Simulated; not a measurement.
# Magnetic state of MnNiBi2O6 from several starts

Does MnNiBi2O6 prefer parallel or opposed moments?

Method: PBEsol with U = 4 eV on Mn d and U = 6 eV on Ni d; plane-wave spin-polarised DFT, collinear, default PAW files, self-consistent single point.

This is a report of a sequence of runs, with most program output left out.

### Step 1. The structure

The structure is monoclinic, space group C2 (No. 5). The conventional cell has a = 9.614 Å, b = 5.509 Å, c = 9.670 Å, α = 90.00°, β = 108.09°, γ = 90.00°. Nearest to Mn lie 6 O at 1.93 to 1.96 Å. Nearest to Ni lie 6 O at 2.07 to 2.10 Å. Ni has 6 O at 2.08 to 2.10 Å nearest. Bi has 6 O at 2.26 to 2.75 Å nearest. Bi has 5 O at 2.27 to 2.68 Å nearest. Nearest to O lie 1 Mn at 1.96 Å and 1 Ni at 2.10 Å and 2 Bi at 2.31 to 2.46 Å. Farther neighbours and most contacts between anions are not listed.

### Step 2. Start 1: ferro ++++

The first start has every moment pointing the same way.

File input.yaml:

```yaml
crystal:
  lattice:
    - [4.807024, -2.754427, 0.0]
    - [4.807024, 2.754427, 0.0]
    - [-3.002412, 0.0, 9.19226]
  atoms:
    - { symbol: Mn, position: [0.749581, 0.746334, 0.250856], spin: 4.5 }
    - { symbol: Mn, position: [0.253666, 0.250419, 0.749144], spin: 4.5 }
    - { symbol: Ni, position: [0.993905, 0.006095, 0.0], spin: 2.0 }
    - { symbol: Ni, position: [0.514328, 0.485672, 0.5], spin: 2.0 }
    - { symbol: Bi, position: [0.83908, 0.890983, 0.625717] }
    - { symbol: Bi, position: [0.109017, 0.16092, 0.374283] }
    - { symbol: Bi, position: [0.670697, 0.595168, 0.876618] }
    - { symbol: Bi, position: [0.404832, 0.329303, 0.123382] }
    - { symbol: O, position: [0.854979, 0.960774, 0.169219] }
    - { symbol: O, position: [0.039226, 0.145021, 0.830781] }
    - { symbol: O, position: [0.641811, 0.531616, 0.329688] }
    - { symbol: O, position: [0.468384, 0.358189, 0.670312] }
    - { symbol: O, position: [0.121981, 0.558897, 0.369509] }
    - { symbol: O, position: [0.441103, 0.878019, 0.630491] }
    - { symbol: O, position: [0.939301, 0.373601, 0.590685] }
    - { symbol: O, position: [0.626399, 0.060699, 0.409315] }
    - { symbol: O, position: [0.868102, 0.430893, 0.093599] }
    - { symbol: O, position: [0.569107, 0.131898, 0.906401] }
    - { symbol: O, position: [0.060742, 0.623239, 0.865932] }
    - { symbol: O, position: [0.376761, 0.939258, 0.134068] }
magnetization:
  spin_polarized: true
kpoints:
  mp_grid: { grid: [8, 8, 4] }
hamiltonian:
  xc: pbesol
  hubbard:
    sites:
      - { species: Mn, l: d, u_eff: 4.0 }
      - { species: Ni, l: d, u_eff: 6.0 }
    projectors: ortho-atomic
scf:
  occupations: { method: fermi_dirac, width: 0.05 }
checkpoint:
  write: ground.run
  compress: false
  write_wavefunctions: false
  write_every: 100000
```

Command:

```console
dft run input.yaml --threads 16 --pin off --max-ram 30720MiB --backend cpu --events-out ev --progress --plain --runs-dir out
```

The job ended after 2.2 min (16 threads of Arm Neoverse V2, shared host; peak memory 13 GiB).

Site moment by atom:

| atom | site moment (μB) |
| --- | --- |
| Mn1 | 2.91 |
| Mn2 | 2.91 |
| Ni3 | 1.66 |
| Ni4 | 1.66 |
| Bi5 | 0.01 |
| Bi6 | 0.01 |
| Bi7 | 0.01 |
| Bi8 | 0.01 |
| O9 | -0.03 |
| O10 | -0.03 |
| O11 | -0.03 |
| O12 | -0.03 |
| O13 | -0.02 |
| O14 | -0.02 |
| O15 | -0.02 |
| O16 | -0.02 |
| O17 | -0.02 |
| O18 | -0.02 |
| O19 | -0.02 |
| O20 | -0.02 |

The run ends ferromagnetic, with moments up to 2.91 μB.

### Step 3. Run 2 (ferri +++−)

Opposed moments come next; the k mesh has the same density, so that energies compare.

To compare like with like, the orbital state of the lowest run so far is carried over.

input.yaml: that of step 2 with these lines changed.

```diff
@@ -9,3 +9,3 @@
     - { symbol: Ni, position: [0.993905, 0.006095, 0.0], spin: 2.0 }
-    - { symbol: Ni, position: [0.514328, 0.485672, 0.5], spin: 2.0 }
+    - { symbol: Ni, position: [0.514328, 0.485672, 0.5], spin: -2.0 }
     - { symbol: Bi, position: [0.83908, 0.890983, 0.625717] }
@@ -33,5 +33,64 @@
   hubbard:
+    occupation_matrices:
+      a0_more:
+        matrix:
+          - [0.945, 0.0684, 0.0823, 0.0711, -0.0098]
+          - [0.0684, 0.8571, -0.0257, -0.1628, -0.0388]
+          - [0.0823, -0.0257, 0.6892, 0.0128, 0.1206]
+          - [0.0711, -0.1628, 0.0128, 0.7975, -0.0642]
+          - [-0.0098, -0.0388, 0.1206, -0.0642, 0.9308]
+      a0_less:
+        matrix:
+          - [0.1325, -0.0352, -0.034, -0.0288, 0.0072]
+          - [-0.0352, 0.1851, 0.0156, 0.0832, 0.0137]
+          - [-0.034, 0.0156, 0.2603, 0.0002, -0.0645]
+          - [-0.0288, 0.0832, 0.0002, 0.2026, 0.0294]
+          - [0.0072, 0.0137, -0.0645, 0.0294, 0.139]
+      a1_more:
+        matrix:
+          - [0.945, 0.0684, -0.0823, 0.0711, 0.0098]
+          - [0.0684, 0.8571, 0.0257, -0.1628, 0.0388]
+          - [-0.0823, 0.0257, 0.6892, -0.0128, 0.1206]
+          - [0.0711, -0.1628, -0.0128, 0.7975, 0.0642]
+          - [0.0098, 0.0388, 0.1206, 0.0642, 0.9308]
+      a1_less:
+        matrix:
+          - [0.1325, -0.0352, 0.034, -0.0288, -0.0072]
+          - [-0.0352, 0.1851, -0.0156, 0.0832, -0.0137]
+          - [0.034, -0.0156, 0.2603, -0.0002, -0.0645]
+          - [-0.0288, 0.0832, -0.0002, 0.2026, -0.0294]
+          - [-0.0072, -0.0137, -0.0645, -0.0294, 0.139]
+      a2_more:
+        matrix:
+          - [0.9953, -0.004, 0.0, -0.0014, 0.0]
+          - [-0.004, 0.9878, 0.0, -0.0015, 0.0]
+          - [0.0, 0.0, 0.9927, 0.0, 0.0056]
+          - [-0.0014, -0.0015, 0.0, 0.9972, 0.0]
+          - [0.0, 0.0, 0.0056, 0.0, 0.9894]
+      a2_less:
+        matrix:
+          - [0.9345, -0.1994, 0.0, -0.0887, 0.0]
+          - [-0.1994, 0.3438, 0.0, -0.2878, 0.0]
+          - [0.0, 0.0, 0.5892, 0.0, 0.418]
+          - [-0.0887, -0.2878, 0.0, 0.8679, 0.0]
+          - [0.0, 0.0, 0.418, 0.0, 0.5649]
+      a3_more:
+        matrix:
+          - [0.9945, -0.0053, 0.0, -0.0013, 0.0]
+          - [-0.0053, 0.9873, 0.0, -0.0016, 0.0]
+          - [0.0, 0.0, 0.9933, 0.0, 0.0052]
+          - [-0.0013, -0.0016, 0.0, 0.9975, 0.0]
+          - [0.0, 0.0, 0.0052, 0.0, 0.9895]
+      a3_less:
+        matrix:
+          - [0.9151, -0.2269, 0.0, -0.0954, 0.0]
+          - [-0.2269, 0.3554, 0.0, -0.2681, 0.0]
+          - [0.0, 0.0, 0.6126, 0.0, 0.4197]
+          - [-0.0954, -0.2681, 0.0, 0.8828, 0.0]
+          - [0.0, 0.0, 0.4197, 0.0, 0.535]
     sites:
-      - { species: Mn, l: d, u_eff: 4.0 }
-      - { species: Ni, l: d, u_eff: 6.0 }
+      - { site: 0, l: d, u_eff: 4.0, starting_ns: [{ spin: up, occupation_matrix: a0_more }, { spin: down, occupation_matrix: a0_less }] }
+      - { site: 1, l: d, u_eff: 4.0, starting_ns: [{ spin: up, occupation_matrix: a1_more }, { spin: down, occupation_matrix: a1_less }] }
+      - { site: 2, l: d, u_eff: 6.0, starting_ns: [{ spin: up, occupation_matrix: a2_more }, { spin: down, occupation_matrix: a2_less }] }
+      - { site: 3, l: d, u_eff: 6.0, starting_ns: [{ spin: up, occupation_matrix: a3_less }, { spin: down, occupation_matrix: a3_more }] }
     projectors: ortho-atomic
@@ -39,2 +98,3 @@
   occupations: { method: fermi_dirac, width: 0.05 }
+  lower_state_search: "off"
 checkpoint:
```

Elapsed: 73 s, on 16 threads; peak memory 5.2 GiB; 19 min of CPU time.

Site moment by atom:

| atom | site moment (μB) |
| --- | --- |
| Mn1 | 2.82 |
| Mn2 | 2.82 |
| Ni3 | 1.65 |
| Ni4 | -1.70 |
| Bi5 | 0.01 |
| Bi6 | 0.01 |
| Bi7 | 0.01 |
| Bi8 | 0.01 |
| O9 | -0.04 |
| O10 | -0.04 |
| O11 | -0.07 |
| O12 | -0.07 |
| O13 | -0.05 |
| O14 | -0.05 |
| O15 | -0.07 |
| O16 | -0.07 |
| O17 | -0.03 |
| O18 | -0.03 |
| O19 | -0.03 |
| O20 | -0.03 |

The run ends ferrimagnetic, with moments up to 2.82 μB, 8.49 meV an atom above the first run in free energy.

### Step 4. Run 3 (antiferro +−+−)

A self-consistent run from these starting moments shows which magnetic state they lead to.

The shells start from the occupation matrices of the lowest run so far, in the hope that the orders share one orbital state.

input.yaml: that of step 3 with these lines changed.

```diff
@@ -7,3 +7,3 @@
     - { symbol: Mn, position: [0.749581, 0.746334, 0.250856], spin: 4.5 }
-    - { symbol: Mn, position: [0.253666, 0.250419, 0.749144], spin: 4.5 }
+    - { symbol: Mn, position: [0.253666, 0.250419, 0.749144], spin: -4.5 }
     - { symbol: Ni, position: [0.993905, 0.006095, 0.0], spin: 2.0 }
@@ -92,3 +92,3 @@
       - { site: 0, l: d, u_eff: 4.0, starting_ns: [{ spin: up, occupation_matrix: a0_more }, { spin: down, occupation_matrix: a0_less }] }
-      - { site: 1, l: d, u_eff: 4.0, starting_ns: [{ spin: up, occupation_matrix: a1_more }, { spin: down, occupation_matrix: a1_less }] }
+      - { site: 1, l: d, u_eff: 4.0, starting_ns: [{ spin: up, occupation_matrix: a1_less }, { spin: down, occupation_matrix: a1_more }] }
       - { site: 2, l: d, u_eff: 6.0, starting_ns: [{ spin: up, occupation_matrix: a2_more }, { spin: down, occupation_matrix: a2_less }] }
```

Run time: 2.2 min. Hardware: 16 threads; peak memory 7.4 GiB; 34 min of CPU time.

Site moment by atom:

| atom | site moment (μB) |
| --- | --- |
| Mn1 | 2.82 |
| Mn2 | -2.82 |
| Ni3 | 1.67 |
| Ni4 | -1.67 |
| Bi5 | 0.00 |
| Bi6 | 0.00 |
| Bi7 | 0.00 |
| Bi8 | 0.00 |
| O9 | -0.02 |
| O10 | 0.05 |
| O11 | -0.05 |
| O12 | 0.02 |
| O13 | -0.05 |
| O14 | 0.04 |
| O15 | 0.03 |
| O16 | -0.07 |
| O17 | -0.03 |
| O18 | 0.06 |
| O19 | 0.06 |
| O20 | -0.04 |

The run ends antiferromagnetic, with moments up to 2.82 μB, 8.45 meV an atom above the first run in free energy.

### Step 5. Start 4: ferri ++−+

To compare like with like, the orbital state of the lowest run so far is carried over.

input.yaml: that of step 4 with these lines changed.

```diff
@@ -7,5 +7,5 @@
     - { symbol: Mn, position: [0.749581, 0.746334, 0.250856], spin: 4.5 }
-    - { symbol: Mn, position: [0.253666, 0.250419, 0.749144], spin: -4.5 }
-    - { symbol: Ni, position: [0.993905, 0.006095, 0.0], spin: 2.0 }
-    - { symbol: Ni, position: [0.514328, 0.485672, 0.5], spin: -2.0 }
+    - { symbol: Mn, position: [0.253666, 0.250419, 0.749144], spin: 4.5 }
+    - { symbol: Ni, position: [0.993905, 0.006095, 0.0], spin: -2.0 }
+    - { symbol: Ni, position: [0.514328, 0.485672, 0.5], spin: 2.0 }
     - { symbol: Bi, position: [0.83908, 0.890983, 0.625717] }
@@ -92,5 +92,5 @@
       - { site: 0, l: d, u_eff: 4.0, starting_ns: [{ spin: up, occupation_matrix: a0_more }, { spin: down, occupation_matrix: a0_less }] }
-      - { site: 1, l: d, u_eff: 4.0, starting_ns: [{ spin: up, occupation_matrix: a1_less }, { spin: down, occupation_matrix: a1_more }] }
-      - { site: 2, l: d, u_eff: 6.0, starting_ns: [{ spin: up, occupation_matrix: a2_more }, { spin: down, occupation_matrix: a2_less }] }
-      - { site: 3, l: d, u_eff: 6.0, starting_ns: [{ spin: up, occupation_matrix: a3_less }, { spin: down, occupation_matrix: a3_more }] }
+      - { site: 1, l: d, u_eff: 4.0, starting_ns: [{ spin: up, occupation_matrix: a1_more }, { spin: down, occupation_matrix: a1_less }] }
+      - { site: 2, l: d, u_eff: 6.0, starting_ns: [{ spin: up, occupation_matrix: a2_less }, { spin: down, occupation_matrix: a2_more }] }
+      - { site: 3, l: d, u_eff: 6.0, starting_ns: [{ spin: up, occupation_matrix: a3_more }, { spin: down, occupation_matrix: a3_less }] }
     projectors: ortho-atomic
```

Elapsed: 73 s, on 16 threads; peak memory 5.2 GiB.

The run ends ferrimagnetic, with moments up to 2.82 μB, 8.42 meV an atom above the first run in free energy.

### Step 6. Start 5: ferri ++−−

To compare like with like, the orbital state of the lowest run so far is carried over.

input.yaml: that of step 5 with these lines changed.

```diff
@@ -9,3 +9,3 @@
     - { symbol: Ni, position: [0.993905, 0.006095, 0.0], spin: -2.0 }
-    - { symbol: Ni, position: [0.514328, 0.485672, 0.5], spin: 2.0 }
+    - { symbol: Ni, position: [0.514328, 0.485672, 0.5], spin: -2.0 }
     - { symbol: Bi, position: [0.83908, 0.890983, 0.625717] }
@@ -94,3 +94,3 @@
       - { site: 2, l: d, u_eff: 6.0, starting_ns: [{ spin: up, occupation_matrix: a2_less }, { spin: down, occupation_matrix: a2_more }] }
-      - { site: 3, l: d, u_eff: 6.0, starting_ns: [{ spin: up, occupation_matrix: a3_more }, { spin: down, occupation_matrix: a3_less }] }
+      - { site: 3, l: d, u_eff: 6.0, starting_ns: [{ spin: up, occupation_matrix: a3_less }, { spin: down, occupation_matrix: a3_more }] }
     projectors: ortho-atomic
```

It took 71 s on 16 threads; peak memory 5.2 GiB.

The run ends ferrimagnetic, with moments up to 2.73 μB, 18.1 meV an atom above the first run in free energy.

### Step 7. Ranking

Lowest of the starts tried; no proof of the ground state. Ranking, by row:

| typed order | final state | order kept | energy over the lowest (meV an atom) | energy (meV a magnetic atom) | largest moment (μB) | net moment (μB a cell) | atoms |
| --- | --- | --- | --- | --- | --- | --- | --- |
| ferro ++++ | ferromagnetic | yes | 0 | 0 | 2.912 | 10 | 20 |
| ferri ++-+ | ferrimagnetic | yes | 8.423 | 42.12 | 2.824 | 6 | 20 |
| antiferro +-+- | antiferromagnetic | yes | 8.451 | 42.26 | 2.819 | 0 | 20 |
| ferri +++- | ferrimagnetic | yes | 8.493 | 42.46 | 2.822 | 6 | 20 |
| ferri ++-- | ferrimagnetic | yes | 18.1 | 90.5 | 2.726 | 2 | 20 |

### Step 8. Do the couplings give these energies?

Couplings from a run on the lowest state (constrained moments), the nearest shells, then any above a tenth of the largest J:

| pair | distance (Å) | mean J (meV) | range within the shell (meV) |
| --- | --- | --- | --- |
| Mn–Ni | 3.88 | 5.96 | 0 |
| Mn–Ni | 3.91 | 6.60 | 0 |
| Mn–Ni | 3.92 | 7.66 | 0 |
| Mn–Ni | 3.93 | 5.56 | 0 |
| Mn–Ni | 3.97 | 9.64 | 0 |
| Mn–Ni | 4.00 | 10.5 | 0 |
| Mn–Mn | 5.51 | 0.206 | 0 |
| Ni–Ni | 5.51 | -0.121 | 0.20 |

With E = −Σ J e·e over ordered pairs, summed pair by pair out to 11.69 Å, the orders cost (meV a magnetic atom):

| typed order | self-consistent | from the couplings |
| --- | --- | --- |
| ferro ++++ | 0.0 | 0.0 |
| ferri ++-+ | 42.1 | 41.8 |
| antiferro +-+- | 42.3 | 43.4 |
| ferri +++- | 42.5 | 42.2 |
| ferri ++-- | 90.5 | 91.6 |

### Step 9. What came out

```json
{"lowest state found": "ferromagnetic (typed ferro ++++)", "largest site moment in that state": "2.91 μB", "net moment a cell in that state": "10 μB", "next state": "ferrimagnetic, 42.1 meV a magnetic atom higher"}
```

In words: Of the runs that finished, the ferromagnetic state from the start «ferro ++++» lies lowest, with moments up to 2.91 μB, 42 meV a magnetic atom below the next, a ferrimagnetic state. The couplings rank the orders otherwise than the self-consistent runs; why was not tested.

Caveats: Only 5 distinct collinear end states were compared; further patterns, canted and longer-period orders are not in the ranking. The cell is a computed entry of a database, at its computed volume; whether it is the phase that this substance takes at low temperature was not checked, so the results belong to this structure alone.

[Logs and program files are shortened in this print: banners, set-up blocks, solver, clock and traceback lines can be left out without a mark of their own.]

[Logs are printed without paths, hosts, clocks, repeated set-up lines and the standing remarks that a program may print on its own settings, such as how far it seeks lower states.]

[Hosts, paths, dates, database ids (printed as entryN), source tags and the programs' standing remarks are cut or masked in the printed files.]

[Where a cell is said to come from a database of computed structures, the database is the Materials Project.]
